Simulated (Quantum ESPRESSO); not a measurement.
# LiBr: band edges, effective masses and transport, part 2 of 4

Wanted: the gap, valleys, effective masses and constant-relaxation-time transport of LiBr.

Quantum ESPRESSO 7.5; DFT LDA, scalar-relativistic, plane waves, PseudoDojo norm-conserving pseudopotentials.

So far. Step 2 (A first look on a coarse mesh): The cell starts stretched (-2.8 GPa), and the mesh shows a gap of 4.64 eV.

### 3. Ground state

The self-consistent density of the unstrained cell, on which its band runs build.

The input, scf.in:

```
 &control
    calculation='scf',
    prefix='x',
    outdir='./tmp',
    pseudo_dir='./pseudo',
    tprnfor=.true.,
    tstress=.true.,
 /
 &system
    ibrav=0,
    nat=2,
    ntyp=2,
    ecutwfc=74.0,
    occupations='fixed',
    nbnd=7,
 /
 &electrons
    conv_thr=1.0d-12,
    mixing_beta=0.7,
    electron_maxstep=100,
 /
ATOMIC_SPECIES
 Li      6.9400  Li.upf
 Br     79.9040  Br.upf
CELL_PARAMETERS angstrom
     0.000000000    2.750650000    2.750650000
     2.750650000    0.000000000    2.750650000
     2.750650000    2.750650000    0.000000000
ATOMIC_POSITIONS crystal
 Li     0.000000000   0.000000000   0.000000000
 Br     0.500000000   0.500000000   0.500000000
K_POINTS automatic
 8 8 8 0 0 0
```

Launch:

```console
$ OMP_NUM_THREADS=1 mpirun -n 4 pw.x -nk 4 -in scf.in > scf.out
```

The program printed:

```text
[banner, memory and clock lines left out]
Program PWSCF v.7.5

     Message from routine setup:
     using ibrav=0 with symmetry is DISCOURAGED, use correct ibrav instead

     G-vector sticks info

     bravais-lattice index     =            0
     lattice parameter (alat)  =       7.3510  a.u.
     unit-cell volume          =     280.8876 (a.u.)^3
     number of atoms/cell      =            2
     number of atomic types    =            2
     number of electrons       =        10.00
     number of Kohn-Sham states=            7
     kinetic-energy cutoff     =      74.0000  Ry
     charge density cutoff     =     296.0000  Ry
     scf convergence threshold =      1.0E-12
     mixing beta               =       0.7000
     number of iterations used =            8  plain     mixing
     Exchange-correlation= SLA  PW   NOGX NOGC
                           (   1   4   0   0   0   0   0)

     celldm(1)=   7.351047  celldm(2)=   0.000000  celldm(3)=   0.000000
     celldm(4)=   0.000000  celldm(5)=   0.000000  celldm(6)=   0.000000

     crystal axes: (cart. coord. in units of alat)
               a(1) = (   0.000000   0.707107   0.707107 )
               a(2) = (   0.707107   0.000000   0.707107 )
               a(3) = (   0.707107   0.707107   0.000000 )

     reciprocal axes: (cart. coord. in units 2 pi/alat)
               b(1) = ( -0.707107  0.707107  0.707107 )
               b(2) = (  0.707107 -0.707107  0.707107 )
               b(3) = (  0.707107  0.707107 -0.707107 )

     PseudoPot. # 1 for Li read from file:
     ./pseudo/Li.upf
     Pseudo is Norm-conserving, Zval =  3.0
     Using radial grid of 1944 points,  4 beta functions with:
                l(1) =   0
                l(2) =   0
                l(3) =   1
                l(4) =   1

     PseudoPot. # 2 for Br read from file:
     ./pseudo/Br.upf
     Pseudo is Norm-conserving + core correction, Zval =  7.0
     Using radial grid of 1084 points,  6 beta functions with:
                l(1) =   0
                l(2) =   0
                l(3) =   1
                l(4) =   1
                l(5) =   2
                l(6) =   2

     atomic species   valence    mass     pseudopotential
     Li                3.00     6.94000     Li( 1.00)
     Br                7.00    79.90400     Br( 1.00)

     48 Sym. Ops., with inversion, found

   Cartesian axes

     site n.     atom                  positions (alat units)
         1        Li     tau(   1) = (   0.0000000   0.0000000   0.0000000  )
         2        Br     tau(   2) = (   0.7071068   0.7071068   0.7071068  )

     number of k points=    29
                       cart. coord. in units 2pi/alat
        k(    1) = (   0.0000000   0.0000000   0.0000000), wk =   0.0039062
        k(    2) = (   0.0883883   0.0883883  -0.0883883), wk =   0.0312500
        k(    3) = (   0.1767767   0.1767767  -0.1767767), wk =   0.0312500
        k(    4) = (   0.2651650   0.2651650  -0.2651650), wk =   0.0312500
        k(    5) = (  -0.3535534  -0.3535534   0.3535534), wk =   0.0156250
        k(    6) = (   0.1767767   0.0000000   0.0000000), wk =   0.0234375
        k(    7) = (   0.2651650   0.0883883  -0.0883883), wk =   0.0937500
        k(    8) = (   0.3535534   0.1767767  -0.1767767), wk =   0.0937500
        k(    9) = (  -0.2651650  -0.4419417   0.4419417), wk =   0.0937500
        k(   10) = (  -0.1767767  -0.3535534   0.3535534), wk =   0.0937500
        k(   11) = (  -0.0883883  -0.2651650   0.2651650), wk =   0.0937500
        k(   12) = (   0.0000000  -0.1767767   0.1767767), wk =   0.0468750
        k(   13) = (   0.3535534   0.0000000   0.0000000), wk =   0.0234375
        k(   14) = (   0.4419417   0.0883883  -0.0883883), wk =   0.0937500
        k(   15) = (  -0.1767767  -0.5303301   0.5303301), wk =   0.0937500
        k(   16) = (  -0.0883883  -0.4419417   0.4419417), wk =   0.0937500
[...]
k(   22) = (   0.3535534   0.1767767   0.0000000), wk =   0.0937500
        k(   23) = (  -0.2651650  -0.4419417   0.6187184), wk =   0.1875000
        k(   24) = (  -0.1767767  -0.3535534   0.5303301), wk =   0.0937500
        k(   25) = (  -0.1767767  -0.5303301   0.7071068), wk =   0.0937500
        k(   26) = (  -0.0883883  -0.4419417   0.6187184), wk =   0.1875000
        k(   27) = (   0.0000000  -0.3535534   0.5303301), wk =   0.0937500
        k(   28) = (  -0.7071068   0.1767767  -0.0000000), wk =   0.0468750
        k(   29) = (  -0.7071068   0.3535534   0.0000000), wk =   0.0234375

     Dense  grid:    24045 G-vectors     FFT dimensions: (  45,  45,  45)

     Initial potential from superposition of free atoms

     starting charge       9.9953, renormalised to      10.0000
     Starting wfcs are    6 randomized atomic wfcs +    1 random wfcs

     per-process dynamical memory:    22.4 Mb

     Self-consistent Calculation

     iteration #  1     ecut=    74.00 Ry     beta= 0.70
     Davidson diagonalization with overlap
     ethr =  1.00E-02,  avg # of iterations =  4.7

     Threshold (ethr) on eigenvalues was too large:
     Diagonalizing with lowered threshold

     Davidson diagonalization with overlap
     ethr =  1.01E-04,  avg # of iterations =  3.9

     total energy              =     -46.02686230 Ry
     estimated scf accuracy    <       0.00968790 Ry

     iteration #  2     ecut=    74.00 Ry     beta= 0.70
     Davidson diagonalization with overlap
     ethr =  9.69E-05,  avg # of iterations =  2.3

     total energy              =     -46.02878310 Ry
     estimated scf accuracy    <       0.00103871 Ry

     iteration #  3     ecut=    74.00 Ry     beta= 0.70
     Davidson diagonalization with overlap
     ethr =  1.04E-05,  avg # of iterations =  3.8

     total energy              =     -46.02898665 Ry
     estimated scf accuracy    <       0.00004519 Ry

     iteration #  4     ecut=    74.00 Ry     beta= 0.70
     Davidson diagonalization with overlap
     ethr =  4.52E-07,  avg # of iterations =  2.3

     total energy              =     -46.02898823 Ry
     estimated scf accuracy    <       0.00000135 Ry

     iteration #  5     ecut=    74.00 Ry     beta= 0.70
     Davidson diagonalization with overlap
     ethr =  1.35E-08,  avg # of iterations =  2.2

     total energy              =     -46.02898869 Ry
     estimated scf accuracy    <       0.00000009 Ry

     iteration #  6     ecut=    74.00 Ry     beta= 0.70
     Davidson diagonalization with overlap
     ethr =  8.67E-10,  avg # of iterations =  2.0

     total energy              =     -46.02898870 Ry
     estimated scf accuracy    <          1.1E-10 Ry

     iteration #  7     ecut=    74.00 Ry     beta= 0.70
     Davidson diagonalization with overlap
     ethr =  1.12E-12,  avg # of iterations =  4.1

     total energy              =     -46.02898870 Ry
     estimated scf accuracy    <          6.6E-11 Ry

     iteration #  8     ecut=    74.00 Ry     beta= 0.70
     Davidson diagonalization with overlap
     ethr =  6.60E-13,  avg # of iterations =  2.3

     End of self-consistent calculation

          k = 0.0000 0.0000 0.0000 (  2975 PWs)   bands (ev):

   -41.5385 -11.7334   1.7652   1.7652   1.7652   6.4096  12.1473

          k = 0.0884 0.0884-0.0884 (  3008 PWs)   bands (ev):

   -41.5384 -11.6703   1.1603   1.7227   1.7227   6.9481  11.3582

          k = 0.1768 0.1768-0.1768 (  2989 PWs)   bands (ev):

   -41.5379 -11.5107   0.0504   1.6261   1.6261   7.4583  10.7720

          k = 0.2652 0.2652-0.2652 (  3004 PWs)   bands (ev):

   -41.5375 -11.3391  -0.8338   1.5374   1.5374   7.2698   9.9576

          k =-0.3536-0.3536 0.3536 (  2998 PWs)   bands (ev):

   -41.5373 -11.2640  -1.1641   1.5028   1.5028   7.1198   9.6778

          k = 0.1768 0.0000 0.0000 (  3006 PWs)   bands (ev):

   -41.5383 -11.6487   1.2086   1.5678   1.5678   7.2289  11.1398

          k = 0.2652 0.0884-0.0884 (  2992 PWs)   bands (ev):

   -41.5380 -11.5195   0.3456   1.3978   1.4650   7.9833  10.3166

          k = 0.3536 0.1768-0.1768 (  3006 PWs)   bands (ev):

   -41.5376 -11.3483  -0.5561   1.2718   1.3096   8.0066   9.6807

          k =-0.2652-0.4419 0.4419 (  3019 PWs)   bands (ev):

   -41.5373 -11.2374  -1.0360   1.0626   1.3464   7.7674   9.5437

          k =-0.1768-0.3536 0.3536 (  3029 PWs)   bands (ev):

   -41.5374 -11.2633  -0.9215   0.9623   1.4884   7.7866   9.8604

          k =-0.0884-0.2652 0.2652 (  3012 PWs)   bands (ev):

   -41.5377 -11.4072  -0.2673   1.0411   1.6609   7.9676  10.4747

          k = 0.0000-0.1768 0.1768 (  3012 PWs)   bands (ev):

   -41.5381 -11.5742   0.6026   1.3388   1.7619   7.5913  10.7877

          k = 0.3536 0.0000 0.0000 (  3042 PWs)   bands (ev):

   -41.5378 -11.4290   0.1286   1.1354   1.1354   8.7093   9.9012

          k = 0.4419 0.0884-0.0884 (  3015 PWs)   bands (ev):

   -41.5374 -11.2854  -0.4649   0.8420   0.9834   8.6022   9.6334

          k =-0.1768-0.5303 0.5303 (  3018 PWs)   bands (ev):

   -41.5372 -11.1713  -0.8165   0.3966   1.0097   8.3663   9.9569

          k =-0.0884-0.4419 0.4419 (  3027 PWs)   bands (ev):

   -41.5371 -11.1616  -0.7364   0.0631   1.2036   8.3448  10.3559

          k = 0.0000-0.3536 0.3536 (  3042 PWs)   bands (ev):

[...]
k = 0.5303-0.0000 0.0000 (  3034 PWs)   bands (ev):

[...]
k =-0.0884-0.6187 0.6187 (  3023 PWs)   bands (ev):

[...]
k = 0.0000-0.5303 0.5303 (  3032 PWs)   bands (ev):

[...]
k =-0.7071 0.0000 0.0000 (  3026 PWs)   bands (ev):

[...]
k = 0.3536 0.1768 0.0000 (  3007 PWs)   bands (ev):

   -41.5376 -11.3820  -0.1556   0.8474   1.4090   8.7100   9.7340

          k =-0.2652-0.4419 0.6187 (  3027 PWs)   bands (ev):

   -41.5373 -11.2361  -0.6635   0.4879   1.2423   8.7210   9.5112

          k =-0.1768-0.3536 0.5303 (  3026 PWs)   bands (ev):

   -41.5372 -11.1729  -0.8821   0.3886   1.1472   8.5788   9.4761

          k =-0.1768-0.5303 0.7071 (  3011 PWs)   bands (ev):

   -41.5372 -11.1698  -0.7420   0.4209   0.8448   8.6160   9.6261

          k =-0.0884-0.4419 0.6187 (  3028 PWs)   bands (ev):

   -41.5370 -11.1052  -0.7170  -0.0557   0.7967   8.7922  10.2369

          k = 0.0000-0.3536 0.5303 (  3030 PWs)   bands (ev):

   -41.5371 -11.1338  -0.5159  -0.2405   0.9836   8.9885   9.9635

          k =-0.7071 0.1768-0.0000 (  3024 PWs)   bands (ev):

   -41.5370 -11.0748  -0.9764   0.2588   0.6054   8.3543   9.4087

          k =-0.7071 0.3536 0.0000 (  3028 PWs)   bands (ev):

   -41.5370 -11.0774  -0.4249  -0.4249   0.6064   9.6396  10.0912

     highest occupied, lowest unoccupied level (ev):     1.7652    6.4096

!    total energy              =     -46.02898870 Ry
     estimated scf accuracy    <          2.5E-13 Ry

     The total energy is the sum of the following terms:
     one-electron contribution =      -8.94950475 Ry
     hartree contribution      =       6.47527755 Ry
     xc contribution           =     -13.57281934 Ry
     ewald contribution        =     -29.98194216 Ry

     convergence has been achieved in   8 iterations

     Forces acting on atoms (cartesian axes, Ry/au):

     atom    1 type  1   force =    -0.00000000   -0.00000000    0.00000000
     atom    2 type  2   force =    -0.00000000   -0.00000000    0.00000000

     Total force =     0.000000     Total SCF correction =     0.000000

     Computing stress (Cartesian axis) and pressure

          total   stress  (Ry/bohr**3)                   (kbar)     P=      -28.13
  -0.00019120   0.00000000  -0.00000000          -28.13        0.00       -0.00
   0.00000000  -0.00019120   0.00000000            0.00      -28.13        0.00
  -0.00000000   0.00000000  -0.00019120           -0.00        0.00      -28.13

     XML data file, charge density, pseudopotentials, collected wavefunctions
```

Run time: 5 s. Hardware: 4 MPI ranks of Intel Xeon Platinum 8259CL at 2.50GHz (Skylake/Cascade Lake), shared host; peak memory 0.08 GiB.

This step gave:

```yaml
free_energy: -626.2563 eV
energy_per_atom: -313.1281 eV
pressure: -2.813 GPa
gap_on_the_ground_state_mesh: 4.644 eV
```

At this level the gap is 4.64 eV on the k-mesh of the self-consistent run, which can miss the band edges.

### 4. Bands over the whole zone

A mesh of 20×20×20 points at fixed density shows where the extrema lie and feeds the interpolation.

The input, nscf.in:

```
 &control
  verbosity = 'high'
    calculation='nscf',
    prefix='x',
    outdir='./tmp',
    pseudo_dir='./pseudo',
 /
 &system
  nbnd = 13
    ibrav=0,
    nat=2,
    ntyp=2,
    ecutwfc=74.0,
    occupations='fixed',
 /
 &electrons
  diago_full_acc = .true.
  diago_thr_init = 1.0d-9
    conv_thr=1.0d-12,
    mixing_beta=0.7,
    electron_maxstep=100,
 /
ATOMIC_SPECIES
 Li      6.9400  Li.upf
 Br     79.9040  Br.upf
CELL_PARAMETERS angstrom
     0.000000000    2.750650000    2.750650000
     2.750650000    0.000000000    2.750650000
     2.750650000    2.750650000    0.000000000
ATOMIC_POSITIONS crystal
 Li     0.000000000   0.000000000   0.000000000
 Br     0.500000000   0.500000000   0.500000000
K_POINTS automatic
 20 20 20 0 0 0
```

Launch:

```console
$ OMP_NUM_THREADS=1 mpirun -n 4 pw.x -nk 4 -in nscf.in > nscf.out
```

The program printed:

```text
[banner, memory and clock lines left out]
Program PWSCF v.7.5

     Atomic positions and unit cell read from directory:
     ./tmp/x.save/

     Message from routine setup:
     using ibrav=0 with symmetry is DISCOURAGED, use correct ibrav instead

     G-vector sticks info

     bravais-lattice index     =            0
     lattice parameter (alat)  =       7.3510  a.u.
     unit-cell volume          =     280.8876 (a.u.)^3
     number of atoms/cell      =            2
     number of atomic types    =            2
     number of electrons       =        10.00
     number of Kohn-Sham states=           13
     kinetic-energy cutoff     =      74.0000  Ry
     charge density cutoff     =     296.0000  Ry
     Exchange-correlation= SLA  PW   NOGX NOGC
                           (   1   4   0   0   0   0   0)

     celldm(1)=   7.351047  celldm(2)=   0.000000  celldm(3)=   0.000000
     celldm(4)=   0.000000  celldm(5)=   0.000000  celldm(6)=   0.000000

     crystal axes: (cart. coord. in units of alat)
               a(1) = (   0.000000   0.707107   0.707107 )
               a(2) = (   0.707107   0.000000   0.707107 )
               a(3) = (   0.707107   0.707107   0.000000 )

     reciprocal axes: (cart. coord. in units 2 pi/alat)
               b(1) = ( -0.707107  0.707107  0.707107 )
               b(2) = (  0.707107 -0.707107  0.707107 )
               b(3) = (  0.707107  0.707107 -0.707107 )

     PseudoPot. # 1 for Li read from file:
     ./pseudo/Li.upf
     Pseudo is Norm-conserving, Zval =  3.0
     Using radial grid of 1944 points,  4 beta functions with:
                l(1) =   0
                l(2) =   0
                l(3) =   1
                l(4) =   1

     PseudoPot. # 2 for Br read from file:
     ./pseudo/Br.upf
     Pseudo is Norm-conserving + core correction, Zval =  7.0
     Using radial grid of 1084 points,  6 beta functions with:
                l(1) =   0
                l(2) =   0
                l(3) =   1
                l(4) =   1
                l(5) =   2
                l(6) =   2

     atomic species   valence    mass     pseudopotential
     Li                3.00     6.94000     Li( 1.00)
     Br                7.00    79.90400     Br( 1.00)

     48 Sym. Ops., with inversion, found

   Cartesian axes

     site n.     atom                  positions (alat units)
         1        Li     tau(   1) = (   0.0000000   0.0000000   0.0000000  )
         2        Br     tau(   2) = (   0.7071068   0.7071068   0.7071068  )

   Crystallographic axes

     site n.     atom                  positions (cryst. coord.)
         1        Li     tau(   1) = (  0.0000000  0.0000000  0.0000000  )
         2        Br     tau(   2) = (  0.5000000  0.5000000  0.5000000  )

     number of k points=   256
                       cart. coord. in units 2pi/alat
        k(    1) = (   0.0000000   0.0000000   0.0000000), wk =   0.0002500
        k(    2) = (   0.0353553   0.0353553  -0.0353553), wk =   0.0020000
        k(    3) = (   0.0707107   0.0707107  -0.0707107), wk =   0.0020000
        k(    4) = (   0.1060660   0.1060660  -0.1060660), wk =   0.0020000
        k(    5) = (   0.1414214   0.1414214  -0.1414214), wk =   0.0020000
        k(    6) = (   0.1767767   0.1767767  -0.1767767), wk =   0.0020000
        [...]

                       cryst. coord.
        k(    1) = (   0.0000000   0.0000000   0.0000000), wk =   0.0002500
        k(    2) = (  -0.0000000  -0.0000000   0.0500000), wk =   0.0020000
        k(    3) = (  -0.0000000  -0.0000000   0.1000000), wk =   0.0020000
        k(    4) = (   0.0000000   0.0000000   0.1500000), wk =   0.0020000
        k(    5) = (  -0.0000000  -0.0000000   0.2000000), wk =   0.0020000
        k(    6) = (   0.0000000   0.0000000   0.2500000), wk =   0.0020000
        [...]

     Dense  grid:    24045 G-vectors     FFT dimensions: (  45,  45,  45)

     Dynamical RAM for                 wfc:       0.60 MB

     Dynamical RAM for     wfc (w. buffer):       0.60 MB

     Dynamical RAM for           str. fact:       0.73 MB

     Dynamical RAM for           local pot:       0.00 MB

     Dynamical RAM for          nlocal pot:       1.20 MB

     Dynamical RAM for                qrad:       2.76 MB

     Dynamical RAM for          rho,v,vnew:       3.19 MB

     Dynamical RAM for           G-vectors:       1.56 MB

     Dynamical RAM for          h,s,v(r/c):       0.03 MB

     Dynamical RAM for          <psi|beta>:       0.01 MB

     Dynamical RAM for                 psi:       1.20 MB

     Dynamical RAM for                hpsi:       1.20 MB

     Dynamical RAM for      wfcinit/wfcrot:       1.20 MB

     The potential is recalculated from file :
     ./tmp/x.save/charge-density

     Starting wfcs are    6 randomized atomic wfcs +    7 random wfcs

     Band Structure Calculation
     Davidson diagonalization with overlap

     Computing kpt #:     1  of    64 on this pool

     Computing kpt #:     2  of    64 on this pool

     Computing kpt #:     3  of    64 on this pool

     Computing kpt #:     4  of    64 on this pool

     Computing kpt #:     5  of    64 on this pool

     Computing kpt #:     6  of    64 on this pool

     Computing kpt #:     7  of    64 on this pool

     Computing kpt #:     8  of    64 on this pool

     Computing kpt #:     9  of    64 on this pool

     Computing kpt #:    10  of    64 on this pool

     Computing kpt #:    11  of    64 on this pool

     Computing kpt #:    12  of    64 on this pool

     Computing kpt #:    13  of    64 on this pool

     Computing kpt #:    14  of    64 on this pool

     Computing kpt #:    15  of    64 on this pool

     Computing kpt #:    16  of    64 on this pool

[...]
Computing kpt #:    57  of    64 on this pool

     Computing kpt #:    58  of    64 on this pool

     Computing kpt #:    59  of    64 on this pool

     Computing kpt #:    60  of    64 on this pool

     Computing kpt #:    61  of    64 on this pool

     Computing kpt #:    62  of    64 on this pool

     Computing kpt #:    63  of    64 on this pool

     Computing kpt #:    64  of    64 on this pool

     ethr =  1.00E-09,  avg # of iterations = 31.2

     End of band structure calculation

          k = 0.0000 0.0000 0.0000 (  2975 PWs)   bands (ev):

   -41.5386 -11.7334   1.7652   1.7652   1.7652   6.4096  12.1473  12.1473
    12.1473  13.7181  13.7181  13.7181  14.9417

          k = 0.0354 0.0354-0.0354 (  3020 PWs)   bands (ev):

   -41.5385 -11.7229   1.6537   1.7580   1.7580   6.5157  11.9355  12.1584
    12.1584  13.3954  13.3954  13.8386  15.3926

          k = 0.0707 0.0707-0.0707 (  3020 PWs)   bands (ev):

   -41.5385 -11.6924   1.3556   1.7373   1.7373   6.7857  11.5374  12.0753
    12.0753  13.0431  13.0431  14.0269  16.2443

          k = 0.1061 0.1061-0.1061 (  3008 PWs)   bands (ev):

   -41.5383 -11.6441   0.9468   1.7058   1.7058   7.1076  11.2200  11.7042
    11.7042  13.1182  13.1182  14.1883  17.2286

     [... levels at further points cut ...]
          k =-0.7071 0.3536 0.0000 (  3028 PWs)   bands (ev):

   -41.5370 -11.0774  -0.4249  -0.4249   0.6064   9.6396  10.0912  11.0236
    11.0236  15.4992  15.4992  19.0405  19.4458

     highest occupied, lowest unoccupied level (ev):     1.7709    6.4096

     XML data file, pseudopotentials, collected wavefunctions
```

Run time: 35 s. Hardware: 4 MPI ranks; peak memory 0.08 GiB; 2.3 min of CPU time.

Numbers from this step:

```yaml
gap_on_the_band_mesh: 4.639 eV
```

[end of part 2 of 4]

[Launcher and loader lines and one remark on files are left out of these logs.]

[Logs are printed without paths, hosts, clocks, repeated set-up lines and the standing remarks that a program may print on its own settings, such as how far it seeks lower states.]

[Hosts, paths, dates, database ids (printed as entryN), source tags and the programs' standing remarks are cut or masked in the printed files.]
